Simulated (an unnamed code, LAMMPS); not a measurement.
# Gap against volume in glassy 64SiO2-18MgO-9Li2O-9K2O (mol %) (155 atoms)

Density of this cell: 2.48 g/cm³. The cell holds 155 atoms: 35 Si, 10 Mg, 10 Li, 10 K and 90 O. Cell: a = 12.459 Å, b = 12.962 Å, c = 12.947 Å, α = 90.5°, β = 90.0°, γ = 90.1°. The starting structure: 155 atoms (35 Si, 10 Mg, 10 Li, 10 K, 90 O) placed at random at 2.4 g/cm³, melted at 4000 K for 10 ps at fixed volume with the Morse and Coulomb pair potential with partial charges (Pedone, Malavasi, Menziani, Cormack and Segre, J. Phys. Chem. B 110, 11780 (2006)). Quenched from 4000 K to 300 K at 50 K/ps and fixed volume, held 10 ps at zero pressure.

Calculated with the unnamed code: Kohn-Sham DFT, PBE, PAW (set soft_2), plane waves; cutoff 420 eV, Γ point, fixed occupations. The relaxed cell was scaled evenly and the atoms were relaxed at each volume. The gap is that between the highest filled and the lowest empty Kohn-Sham level on the run's k-points.

```
volume (Å³/atom)  gap (eV)
          12.140               4.016
          12.680               4.009
          13.085                   ?
          13.489               3.795
          13.894               3.621
          14.299               3.482
```

**Question.** Fit a straight line in ln V to the rows given and interpolate to the withheld row.

**Working.**

A volume deformation potential makes the spacing linear in u = ln(V/V0), with V0 = 13.489 Å³ the relaxed volume; v is the spacing.

| u = ln(V/V0) | v (eV) |
| --- | --- |
| -0.105361 | 4.0165 |
| -0.0618758 | 4.009 |
| 0 | 3.7946 |
| 0.0295589 | 3.6206 |
| 0.0582697 | 3.4824 |

With n = 5: mean u = -0.0158817, mean v = 3.78462, Σ(u − ū)² = 0.017938, Σ(u − ū)(v − v̄) = -0.060773. Slope b = -0.060773 / 0.017938 = -3.3881; intercept a = v̄ − b ū = 3.7308.

At the withheld volume u = -0.03046, and v = a + b u.

Prediction at 13.085: 3.834 eV. The run gave 3.917 eV, so the fit is low by 0.083 eV (2.1 % of the value).

The rows follow a line only loosely (correlation 0.95 in size over all rows, under the 0.97 asked here), so the slope of -3.39 eV is a mean trend and no deformation potential. Among the rows given, the largest miss of the fit is at 12.140, by 0.071 eV (13 % of the range of the table).

Limits: The table spans 16 % in volume, wide for a linear law. Semilocal functionals tend to put gaps under measured ones. Only the Γ point is sampled. Atoms move by up to 1.1 Å in these relaxations, so the structure changes along the series. Defect or tail levels can set the spacing of a disordered cell.

Measured cost of this study's runs, whether or not they are used above (unnamed code, PBE, K2Li2Mg2Si7O18, 155 atoms, k-mesh 1×1×1, cutoff 420 eV), all on 4 threads of AMD EPYC 9R45 (Zen 5), shared host:

| run | runs | wall time |
| --- | --- | --- |
| SCF and DOS | 1 | 19 s |
| relaxation of atoms | 5 | 1.8 to 6.7 min each |

[Logs are printed without paths, hosts, clocks, repeated set-up lines and the standing remarks that a program may print on its own settings, such as how far it seeks lower states.]

[Hosts, paths, dates, database ids (printed as entryN), source tags and the programs' standing remarks are cut or masked in the printed files.]
